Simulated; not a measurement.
## Optical spectrum of PtSe2 (Sudovikovite), level by level

How far do the settings move the optical read-outs of PtSe2 (Sudovikovite)? The cell comes from an older database entry, whose edges can differ from later determinations, mostly by under a per cent.

Method: DFT, PBE, plane-wave PAW, default files, scalar-relativistic, independent-particle optical response without local fields.

The database entry behind the starting cell has ideal inner coordinates that were not refined, so it need not match the best structure at ambient conditions.

## (1) The starting structure

Symmetry: P-3m1, No. 164, trigonal system. The conventional cell has a = 3.724 Å, b = 3.724 Å, c = 5.062 Å, α = 90.00°, β = 90.00°, γ = 120.00°. Pt has 6 Se at 2.49 Å nearest. Se has 3 Pt at 2.49 Å nearest. Farther neighbours and most contacts between anions are not listed.

## (2) Spectrum

The spectrum is a sum over vertical transitions between filled and empty bands at the fixed density, so many empty bands are needed.

input.yaml reads:

```yaml
crystal:
  lattice:
    - [3.724, 0.0, 0.0]
    - [-1.862, 3.2250786037, 0.0]
    - [0.0, 0.0, 5.062]
  atoms:
    - { symbol: Pt, position: [0.0, 0.0, 0.0] }
    - { symbol: Se, position: [0.6666666667, 0.3333333333, 0.75] }
    - { symbol: Se, position: [0.3333333333, 0.6666666667, 0.25] }
kpoints:
  mp_grid: { grid: [9, 9, 6] }
scf:
  occupations: { method: fermi_dirac, width: 0.05 }
hamiltonian:
  xc: pbe
  pseudopotentials: { kind: paw }
output:
  optics:
    e_range: [0, 20]
    de: 0.05
    sigma: 0.1
    drude_damping: 0.03
    nscf_kmesh: { grid: [12, 12, 7] }
    bands: { spectra_wanted_up_to: 20 }
```

Command:

```
$ dft run input.yaml --threads 4 --pin off --max-ram 8192MiB --backend cpu --events-out ev --progress --plain --runs-dir out
```

Numbers of over 12 decimals in the logs are rounded to 6 here.

Log:

```text
[...]
Crystal: 3 atoms, lattice volume = 60.796 Å³
Basis set: ecut = 420 eV, 1205 PW (Γ)
Bands: 30, of which v1, the nominal top of the filled ones, is band 25 counted from 1 (24 counted from 0)
[...]
Space group: P-3m1 (ITA 164), of the structure as read, at distance tolerance 3.9e-5 Å
k-points: 62 of 486
[...]
SCF 1 converged in 9 iterations: F = -23462.255634 eV  dr2 = 1.01e-12
[...]
SCF converged after 9 iterations
Free energy (F): -23462.255634 eV
[...]
Fermi energy:    13.358663 eV
[...]
(head of the table of spectra)
# intraband_term = drude
# n_periodic_directions = 3
# eps1_interband_at_0(xx yy zz xy xz yz) = 41.299744 41.299744 37.693839 0.000000 -0.000000 0.000000
# eps1_interband_at_0_completed(xx yy zz) = 41.363819 41.363819 37.758296
# k_sum = mesh_cells
# eps2_relative_error = 0.0004
# drude_weight_relative_error = 0.0019
# eps1_interband_at_0_relative_error = 0.0074
# f_sum_interband_n_eff(xx yy zz) = 25.840648 25.840648 25.832671
# f_sum_interband_n_eff_momentum_only(xx yy zz) = 20.560916 20.560916 20.478624
# fermi_ev = 13.334072
# fermi_mp_grid = 12 12 7
# fermi_mp_shift = 0 0 0
# occupation_method = fermi_dirac
# smearing_width_ev = 5e-2
# drude_damping_ev = 3e-2
# drude_plasma_energy_squared_ev2(xx yy zz xy xz yz) = 4.290537 4.290537 4.508753 0.000000 -0.000000 0.000000
# drude_plasma_energy_ev(xx yy zz) = 2.071361 2.071361 2.123383
# f_sum_intraband_n_eff(xx yy zz) = 0.189177 0.189177 0.198799
# f_sum_n_eff(xx yy zz) = 26.029825 26.029825 26.031470 of n_electrons = 50.000000
```

Wall time 2.5 min (4 threads of Intel Xeon 6975P-C (Granite Rapids), shared host); peak memory 1.6 GiB.

Read-outs, printed or worked out from the files:

```
main peak of the optical conductivity above 1 eV, first axis : 1.278 eV
Drude plasma energy, first axis                              : 2.071 eV
bands summed                                                 : 61
spectra valid up to                                          : 30.80 eV
program's estimate of the k-sum error in Im epsilon          : 0.04 %
electrons in the f-sum                                       : 26.03
```

The Im ε has structure finer than the step of the table below, so its rows give means over 0.5 eV, whole bins alone (the curve runs from 0.3 to 20 eV). Peaks (eV: height): E ∥ x or y 1.25: 51.5; E ∥ z 1.15: 30.8, 2.70: 19.3, 5.00: 11.7.

Im ε against photon energy; means over each step:

```csv
photon energy (eV),E ∥ x or y,E ∥ z
1.0,32.4,24.4
1.5,37.0,18.2
2.0,26.1,12.1
2.5,25.3,17.4
3.0,18.1,15.0
3.5,10.1,7.75
4.0,6.59,4.90
4.5,5.31,3.55
5.0,5.43,9.89
5.5,6.10,7.77
6.0,6.84,7.32
6.5,7.12,5.63
7.0,7.53,4.50
7.5,6.54,4.42
8.0,4.93,3.75
8.5,3.90,3.14
9.0,2.67,3.20
9.5,2.29,4.02
10.0,2.81,3.68
10.5,3.59,3.63
11.0,3.74,4.99
11.5,4.18,4.61
12.0,3.91,3.13
12.5,3.23,3.21
13.0,2.62,3.13
13.5,2.09,2.62
14.0,2.00,2.36
14.5,2.06,2.39
15.0,1.78,2.11
15.5,1.47,2.07
16.0,1.26,1.55
16.5,1.04,1.38
17.0,1.01,1.14
17.5,1.03,1.06
18.0,0.900,1.08
18.5,0.790,1.09
19.0,0.667,0.995
19.5,0.624,0.842
```

## (3) Functional LDA

The cell stays as it is, so only the potential changes with the functional.

This step: DFT, LDA, plane-wave PAW, default files, scalar-relativistic, independent-particle optical response without local fields.

Changes to input.yaml since step 2:

```diff
@@ -14,3 +14,3 @@
 hamiltonian:
-  xc: pbe
+  xc: lda
   pseudopotentials: { kind: paw }
```

Log:

```text
[...]
Crystal: 3 atoms, lattice volume = 60.796 Å³
Basis set: ecut = 420 eV, 1205 PW (Γ)
Bands: 30, of which v1, the nominal top of the filled ones, is band 25 counted from 1 (24 counted from 0)
[...]
k-points: 62 of 486
[...]
SCF 1 converged in 8 iterations: F = -23012.749316 eV  dr2 = 8.43e-12
[...]
SCF converged after 8 iterations
Free energy (F): -23012.749316 eV
[...]
Fermi energy:    12.990783 eV
[...]
(head of the table of spectra)
# intraband_term = drude
# n_periodic_directions = 3
[...]
# eps1_interband_at_0_completed(xx yy zz) = 45.743706 45.743706 44.914470
# k_sum = mesh_cells
# eps2_relative_error = 0.0004
# drude_weight_relative_error = 0.0013
# eps1_interband_at_0_relative_error = 0.0069
# f_sum_interband_n_eff(xx yy zz) = 25.798613 25.798613 25.789976
# f_sum_interband_n_eff_momentum_only(xx yy zz) = 20.539392 20.539392 20.451305
# fermi_ev = 12.966738
# fermi_mp_grid = 12 12 7
# fermi_mp_shift = 0 0 0
# occupation_method = fermi_dirac
# smearing_width_ev = 5e-2
# drude_damping_ev = 3e-2
[...]
# drude_plasma_energy_ev(xx yy zz) = 2.309206 2.309206 2.357291
# f_sum_intraband_n_eff(xx yy zz) = 0.235116 0.235116 0.245010
# f_sum_n_eff(xx yy zz) = 26.033730 26.033730 26.034986 of n_electrons = 50.000000
```

Run time: 2.5 min. Hardware: 4 threads; peak memory 1.6 GiB.

This step gave:

```
main peak of the optical conductivity above 1 eV, first axis : 2.681 eV
Drude plasma energy, first axis                              : 2.309 eV
```

The Im ε, E ∥ x or y has structure finer than the step of the table below, so its rows give means over 1 eV, whole bins alone (the curve runs from 0.3 to 20 eV). Peaks (eV: height): base run 1.2: 51.5; functional LDA 1.2: 52.5.

The runs together, line E ∥ x or y. The Im ε, E ∥ x or y by photon energy; means over each step:

```csv
photon energy (eV),base run,functional LDA
1,28.8,31.9
2,27.2,27.3
3,18.0,17.5
4,6.93,6.84
5,5.36,5.70
6,6.84,7.01
7,7.34,7.30
8,5.04,4.95
9,2.78,2.62
10,2.86,2.93
11,3.83,3.84
12,3.87,3.74
13,2.59,2.48
14,2.03,2.00
15,1.79,1.74
16,1.25,1.23
17,1.02,1.04
18,0.899,0.895
19,0.686,0.684
```

The conductivity's main peak above 1 eV goes from 1.28 to 2.68 eV and the Drude plasma energy along the first axis goes from 2.07 to 2.31 eV, at about the same cost.

## (4) Functional r2SCAN

r2SCAN is a meta-GGA; through the kinetic-energy density it tends to open gaps somewhat over a GGA.

This step: DFT, r2SCAN, plane-wave PAW, default files, scalar-relativistic, independent-particle optical response without local fields.

Changes to input.yaml since step 3:

```diff
@@ -14,3 +14,3 @@
 hamiltonian:
-  xc: lda
+  xc: r2scan
   pseudopotentials: { kind: paw }
```

Log:

```text
[...]
Crystal: 3 atoms, lattice volume = 60.796 Å³
Basis set: ecut = 500 eV, 1543 PW (Γ), exchange–correlation on 120×120×160 points (64 copies of the dense FFT grid, shifted against one another)
Bands: 30, of which v1, the nominal top of the filled ones, is band 25 counted from 1 (24 counted from 0)
[...]
k-points: 62 of 486
[...]
SCF 1 converged in 12 iterations: F = -23494.342973 eV  dr2 = 1.57e-12
[...]
SCF converged after 12 iterations
Free energy (F): -23494.342973 eV
[...]
Fermi energy:    13.212121 eV
[...]
(head of the table of spectra)
# intraband_term = drude
# n_periodic_directions = 3
[...]
# eps1_interband_at_0_completed(xx yy zz) = 32.654272 32.654272 27.446853
# k_sum = mesh_cells
# eps2_relative_error = 0.0004
# drude_weight_relative_error = 0.0033
# eps1_interband_at_0_relative_error = 0.0063
# f_sum_interband_n_eff(xx yy zz) = 27.059214 27.059214 27.044047
# f_sum_interband_n_eff_momentum_only(xx yy zz) = 19.698733 19.698733 19.622356
# fermi_ev = 13.193589
# fermi_mp_grid = 12 12 7
# fermi_mp_shift = 0 0 0
# occupation_method = fermi_dirac
# smearing_width_ev = 5e-2
# drude_damping_ev = 3e-2
[...]
# drude_plasma_energy_ev(xx yy zz) = 1.566625 1.566625 1.634554
# f_sum_intraband_n_eff(xx yy zz) = 0.108215 0.108215 0.117803
# f_sum_n_eff(xx yy zz) = 27.167429 27.167429 27.161850 of n_electrons = 50.000000
```

The job ended after 2.7 min (4 threads; peak memory 1.8 GiB).

This step gave:

| Quantity | Value |
| --- | --- |
| main peak of the optical conductivity above 1 eV, first axis | 1.424 eV |
| Drude plasma energy, first axis | 1.567 eV |
| spectra valid up to | 32.28 eV |
| electrons in the f-sum | 27.17 |

The runs together, line E ∥ x or y. The Im ε, E ∥ x or y by photon energy; read off at these points:

```csv
photon energy (eV),base run,functional r2SCAN
0.50,4.33,1.67
1.00,32.6,13.4
1.25,51.5,37.5
1.40,41.3,46.9
1.50,35.0,41.5
2.00,26.0,24.6
2.50,25.8,24.4
3.00,17.7,21.6
3.50,9.88,12.1
4.00,6.50,7.53
4.50,5.39,4.98
5.00,6.02,4.40
5.50,6.42,4.62
6.00,6.88,5.64
6.50,7.11,6.28
7.00,7.63,6.57
7.50,6.56,7.55
8.00,4.99,6.71
8.50,3.94,4.57
9.00,2.67,3.60
9.50,2.24,2.65
10.00,2.82,2.13
10.50,3.65,2.44
11.00,3.70,3.28
11.50,4.22,3.25
12.00,3.95,4.08
12.50,3.18,3.76
13.00,2.67,3.55
13.50,2.05,2.76
14.00,1.99,2.30
14.50,2.10,1.98
15.00,1.79,2.01
15.50,1.49,1.93
16.00,1.28,1.56
16.50,1.02,1.28
17.00,1.01,1.17
17.50,1.05,0.930
18.00,0.918,0.953
18.50,0.798,0.958
19.00,0.657,0.863
19.50,0.621,0.790
20.00,0.619,0.642
```

The conductivity's main peak above 1 eV goes from 1.28 to 1.42 eV and the Drude plasma energy along the first axis goes from 2.07 to 1.57 eV, at about the same cost.

## (5) Spin-orbit coupling

Does spin-orbit coupling matter here? It needs spinor wave functions, so it costs several times more.

This step: DFT, PBE, plane-wave PAW, default files, with spin-orbit coupling, independent-particle optical response without local fields.

Changes to input.yaml since step 4:

```diff
@@ -14,4 +14,7 @@
 hamiltonian:
-  xc: r2scan
-  pseudopotentials: { kind: paw }
+  xc: pbe
+  pseudopotentials: { kind: paw_fr }
+magnetization:
+  noncollinear: true
+  spin_orbit: true
 output:
```

Log:

```text
Engine: dft, x86_64-unknown-linux-gnu
Pseudopotentials: kind: paw_fr
Pseudopotential: Pt, paw_fr, valence charge 18, recommended cutoff 420 eV (normal), Pt.paw#standard-fr
Pseudopotential: Se, paw_fr, valence charge 16, recommended cutoff 420 eV (normal), Se.paw#standard-fr
Functional definition: PBE
  parameter kappa = 0.804
  parameter beta = 0.066725
  exchange = pbe_x(kappa = kappa, mu = beta*pi^2/3)
  correlation = pbe_c(beta = beta)
non-collinear run that drives no moment, with spin-orbit: no starting moment large enough to seed its density (crystal.atoms[].spin), no starting occupations that ask for one, no magnetisation constraint and no magnetic field, so the semilocal B_xc is pinned to zero
Crystal: 3 atoms, lattice volume = 60.796 Å³
Basis set: ecut = 420 eV, 1205 PW (Γ)
Bands: 60, of which v1, the nominal top of the filled ones, is band 50 counted from 1 (49 counted from 0)
Symmetry: 12 space group operations + 12 with time reversal
Magnetic group: BNS 164.86 (UNI 1316), of the structure as read, at distance tolerance 3.9e-5 Å
k-points: 62 of 486
Projection manifold: j_resolved (fully-relativistic pseudo-atomic orbitals)
Non-local potential: Pt, projectors of the file, l = 0: 3, l = 1: 4, l = 2: 4, l = 3: 2
Non-local potential: Se, projectors of the file, l = 0: 2, l = 1: 4, l = 2: 6, l = 3: 2
PAW form: soft (Blöchl's): semilocal exchange-correlation on the pseudo side does not see the compensation charge
PAW one-centre angular grid: Pt, 590 points (default); XC on 64 Gauss nodes
PAW one-centre angular grid: Se, 590 points (default); XC on 96 Gauss nodes
Initial density: superposition of atomic densities (chi_scale 0.1, normalization cell, long waves kept (reshape's long-wave potential 0.01 eV rms))
Initial wavefunctions: pseudopotential atomic-orbital guess
Functional: x = pbe(κ = 0.804, μ = 0.219515), c = pbe(β = 0.066725)
SCF iter   1: F=—  HF=-23497.335000 eV  |F-HF|=—  |Δ(HF+E_count)|=         —  Δρ=5.31e-2  dr2=7.99e-1  dr2_m=0.00e0 (ungated)  ethr=3.10e-3  |M|=0.00e0 ∫|m|=0.00e0 μB  |m|>n=0.0e0 m-floor=0.0e0 τ_xc=0.0e0  β_m=0.30  ⟨swp⟩=6.8  Hψ=8035  notcnv=0  defer=26
preconditioner: auto → Kerker (q_TF=auto, 2.641 Å⁻¹)  [metal: Δε(μ)=0.101 eV  Ē_g=10.182 eV  σ=0.050 eV  W_gap=0.41  n_scr=22 (ndim 8)  ℏωp=22.3 eV  f_vac=0.017  D(μ)=0.34/eV (n_scr^D=0)]
spin=Noncollinear: Kerker preconditioning applied to the charge; magnetization (m_x, m_y, m_z) channels mix plain (no charge-response kernel on spin).
SCF iter   2: F=—  HF=-23497.254421 eV  |F-HF|=—  |Δ(HF+E_count)|=   8.06e-2  Δρ=3.64e-2  dr2=3.59e-1  dr2_m=0.00e0 (ungated)  ethr=1.60e-3  |M|=0.00e0 ∫|m|=0.00e0 μB  |m|>n=0.0e0 m-floor=0.0e0 τ_xc=0.0e0  β_m=0.57  ⟨swp⟩=2.0  Hψ=2340  notcnv=0  defer=160
SCF iter   3: F=—  HF=-23497.199775 eV  |F-HF|=—  |Δ(HF+E_count)|=   5.46e-2  Δρ=1.02e-2  dr2=5.80e-2  dr2_m=0.00e0 (ungated)  ethr=7.18e-4  |M|=0.00e0 ∫|m|=0.00e0 μB  |m|>n=0.0e0 m-floor=0.0e0 τ_xc=0.0e0  β_m=0.77  ⟨swp⟩=2.7  Hψ=2466  notcnv=0  defer=178
SCF iter   4: F=—  HF=-23497.191746 eV  |F-HF|=—  |Δ(HF+E_count)|=   8.03e-3  Δρ=1.93e-3  dr2=6.25e-3  dr2_m=0.00e0 (ungated)  ethr=1.16e-4  |M|=0.00e0 ∫|m|=0.00e0 μB  |m|>n=0.0e0 m-floor=0.0e0 τ_xc=0.0e0  β_m=0.77  ⟨swp⟩=2.6  Hψ=2922  notcnv=0  defer=178
SCF iter   5: F=—  HF=-23497.191188 eV  |F-HF|=—  |Δ(HF+E_count)|=   5.59e-4  Δρ=1.19e-3  dr2=1.88e-3  dr2_m=0.00e0 (ungated)  ethr=1.25e-5  |M|=0.00e0 ∫|m|=0.00e0 μB  |m|>n=0.0e0 m-floor=0.0e0 τ_xc=0.0e0  β_m=0.86  ⟨swp⟩=2.0  Hψ=3180  notcnv=0  defer=178
SCF iter   6: F=—  HF=-23497.191271 eV  |F-HF|=—  |Δ(HF+E_count)|=   8.33e-5  Δρ=4.60e-4  dr2=1.54e-4  dr2_m=0.00e0 (ungated)  ethr=3.76e-6  |M|=0.00e0 ∫|m|=0.00e0 μB  |m|>n=0.0e0 m-floor=0.0e0 τ_xc=0.0e0  β_m=0.93  ⟨swp⟩=2.0  Hψ=2435  notcnv=0  defer=178
SCF iter   7: F=—  HF=-23497.191286 eV  |F-HF|=—  |Δ(HF+E_count)|=   1.52e-5  Δρ=1.31e-4  dr2=1.69e-5  dr2_m=0.00e0 (ungated)  ethr=3.09e-7  |M|=0.00e0 ∫|m|=0.00e0 μB  |m|>n=0.0e0 m-floor=0.0e0 τ_xc=0.0e0  β_m=0.96  ⟨swp⟩=2.0  Hψ=2421  notcnv=0  defer=178
SCF iter   8: F=—  HF=-23497.191296 eV  |F-HF|=—  |Δ(HF+E_count)|=   9.50e-6  Δρ=4.19e-5  dr2=1.90e-6  dr2_m=0.00e0 (ungated)  ethr=3.38e-8  |M|=0.00e0 ∫|m|=0.00e0 μB  |m|>n=0.0e0 m-floor=0.0e0 τ_xc=0.0e0  β_m=0.98  ⟨swp⟩=2.0  Hψ=2453  notcnv=0  defer=178
SCF iter   9: F=—  HF=-23497.191296 eV  |F-HF|=—  |Δ(HF+E_count)|=   5.94e-7  Δρ=1.23e-5  dr2=1.42e-7  dr2_m=0.00e0 (ungated)  ethr=3.80e-9  |M|=0.00e0 ∫|m|=0.00e0 μB  |m|>n=0.0e0 m-floor=0.0e0 τ_xc=0.0e0  β_m=0.99  ⟨swp⟩=2.0  Hψ=2499  notcnv=0  defer=178
SCF iter  10: F=—  HF=-23497.191296 eV  |F-HF|=—  |Δ(HF+E_count)|=   1.46e-7  Δρ=3.90e-6  dr2=8.61e-9  dr2_m=0.00e0 (ungated)  ethr=2.84e-10  |M|=0.00e0 ∫|m|=0.00e0 μB  |m|>n=0.0e0 m-floor=0.0e0 τ_xc=0.0e0  β_m=1.00  ⟨swp⟩=2.0  Hψ=2456  notcnv=0  defer=178
SCF iter  11: F=—  HF=-23497.191296 eV  |F-HF|=—  |Δ(HF+E_count)|=   1.18e-8  Δρ=1.11e-6  dr2=6.73e-10  dr2_m=0.00e0 (ungated)  ethr=1.72e-11  |M|=0.00e0 ∫|m|=0.00e0 μB  |m|>n=0.0e0 m-floor=0.0e0 τ_xc=0.0e0  β_m=1.00  ⟨swp⟩=2.0  Hψ=2464  notcnv=0  defer=178
SCF iter  12: F=—  HF=-23497.191296 eV  |F-HF|=—  |Δ(HF+E_count)|=  5.71e-10  Δρ=3.19e-7  dr2=6.42e-11  dr2_m=0.00e0 (ungated)  ethr=1.35e-12  |M|=0.00e0 ∫|m|=0.00e0 μB  |m|>n=0.0e0 m-floor=0.0e0 τ_xc=0.0e0  β_m=1.00  ⟨swp⟩=2.0  Hψ=2437  notcnv=0  defer=178
SCF iter  13: F=-23497.191296 eV  HF=-23497.191296 eV  |F-HF|=1.82e-11  |Δ(HF+E_count)|=  5.09e-11  Δρ=7.36e-8  dr2=4.18e-12  dr2_m=0.00e0 (ungated)  ethr=1.00e-12  |M|=0.00e0 ∫|m|=0.00e0 μB  |m|>n=0.0e0 m-floor=0.0e0 τ_xc=0.0e0  ⟨swp⟩=8.3  Hψ=6280  notcnv=0
SCF 1 converged in 13 iterations: F = -23497.191296 eV  dr2 = 4.18e-12
[...]
NSCF: frozen V_eff on 112 k-points
```

It took 14 min on 4 threads; peak memory 5 GiB.

The run was cut off at the time limit after its SCF cycle had converged; no result of it is taken.

## (6) The ladder

Missteps, static runs and runs along another axis are left out of this table.

Times are for 4 threads of Intel Xeon 6975P-C (Granite Rapids), shared host. The runs compared:

```csv
no.,run,"main peak of the optical conductivity above 1 eV, first axis (eV)","Drude plasma energy, first axis (eV)",time,memory (GiB)
1,spectrum,1.278,2.071,2.5 min,1.6
2,functional LDA,2.681,2.309,2.5 min,1.6
3,functional r2SCAN,1.424,1.567,2.7 min,1.8
```

## (7) What came out

| Item | Value |
| --- | --- |
| main peak of the optical conductivity above 1 eV, first axis | 1.28 eV |
| Drude plasma energy, first axis | 2.07 eV |

The Drude plasma energy along the first axis moves most in “functional r2SCAN” (-24 %) and “functional LDA” (+11 %). Along x the bare Drude plasma energy is 2.1 eV; Re ε first rises through zero at 0.34 eV, far lower, because interband transitions screen the carriers. Im ε is 5.3 there, so the loss peak at that energy is weak. In the base run ε includes the program's bounded estimate of what the bands above those summed add. The carriers' damping of 0.03 eV is typed, not computed; at 0.8 eV the carriers give 2 % of Im ε along the first axis; the rest comes from the sum over bands, which at low energy also holds close bands and the noise of the mesh. The run has no spin polarisation; magnetic order or correlation, untested here, could change the spectrum. Spin-orbit coupling is left out of the base run although heavy atoms are present. The Fermi-Dirac width of 0.05 eV acts as an electron temperature of 580 K in the carriers' term. Besides steps told in other documents, this task had 1 step that ran out of time; those not told in a step above aren't shown.

[Logs are printed without paths, hosts, clocks, repeated set-up lines and the standing remarks that a program may print on its own settings, such as how far it seeks lower states.]

[Hosts, paths, dates, database ids (printed as entryN), source tags and the programs' standing remarks are cut or masked in the printed files.]
